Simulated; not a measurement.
# InAs (F-43m): optical mode 1, doublet against strain, fitted and tested on a withheld row

The database entry behind the starting cell differs from later determinations by our own check (about 0.4 % short), so it need not match the best structure at ambient conditions.

System: InAs (F-43m), 1 As and 1 In in the cell. From the study “InAs (F-43m) under uniaxial strain along [001]”.

Method: DFT PBEsol, scalar-relativistic, plane waves, PAW; PAW set soft_1. Settings shared by all rows: cutoff 420 eV, 12×12×12 k-mesh, Gaussian occupations. These are harmonic frequencies at zero temperature: anharmonic shifts, linewidths and thermal expansion are left out. The PAW files were made for PBE; the program adapts parts of them to the functional of the run, but their partial waves stay those of PBE, an approximation that was not tested in this session. Only the zone centre was solved, so an instability at another wavevector cannot show here. The k mesh is shifted off Γ, so the gap on the mesh misses a band edge that lies there. The shift also lowers the symmetry that the program can use, which splits degenerate modes slightly; labels are left out.

Optical modes are counted from below at rest and tracked from member to member by their patterns, and modes that stay within 0.3 cm⁻¹ of each other stand once; labels, where given, are those at rest; the edges not held and the atoms are relaxed in each cell; all runs use 12×12×12 k points and Gaussian smearing of 0.015 eV.

Computed values, one withheld:

| strain (%) | optical mode 1, doublet (cm⁻¹) |
| --- | --- |
| -4 | 213.36 |
| -3 | ? |
| -2 | 211.66 |
| -1 | 210.64 |
| 0 | 209.49 |
| 1 | 208.28 |
| 2 | 206.96 |
| 3 | 205.56 |
| 4 | 204.08 |

Choose a law, fit it, and give the withheld optical mode 1, doublet (strain = -3 %).

**Law.** A mode that keeps its pattern shifts smoothly with strain, linearly at first; a cubic holds the slope and its change. In symbols, ω = c0 + c1 x + c2 x² + c3 x³, x in %, with optical mode 1, doublet in cm⁻¹.

**Fit.** Least squares on 8 rows gives c0 = 209.504, c1 = -1.1799, c2 = -0.048888 and c3 = 0.001252.

```
strain (%)  computed      fit  computed − fit
        -4    213.36  213.361          -0.001
        -2    211.66  211.658           0.002
        -1    210.64  210.634           0.006
         0    209.49  209.504          -0.014
         1    208.28  208.276           0.004
         2    206.96  206.959           0.001
         3    205.56  205.558           0.002
         4    204.08  204.082          -0.002
```

At zero strain the mode shifts by -1.18 cm⁻¹, or -0.563 %, for each percent of strain.

**Prediction.** At strain = -3 % the law predicts 212.570 cm⁻¹. The computed value is 212.57 cm⁻¹, within one unit of its last digit of the prediction. The row lies between fitted rows, so this is an interpolation. The miss is of the size of the rounding of the printed values.

Measured cost of this study's runs, whether or not they are used above (PBEsol, InAs, 2 atoms, k-mesh 12×12×12, cutoff 420 eV), all on 4 threads of Arm Neoverse V1, shared host:

| run | runs | wall time |
| --- | --- | --- |
| cell relaxation | 10 | 8.4 to 48 s each |
| DFPT phonons | 9 | 37 s to 1.7 min each |

[Logs are printed without paths, hosts, clocks, repeated set-up lines and the standing remarks that a program may print on its own settings, such as how far it seeks lower states.]

[Hosts, paths, dates, database ids (printed as entryN), source tags and the programs' standing remarks are cut or masked in the printed files.]
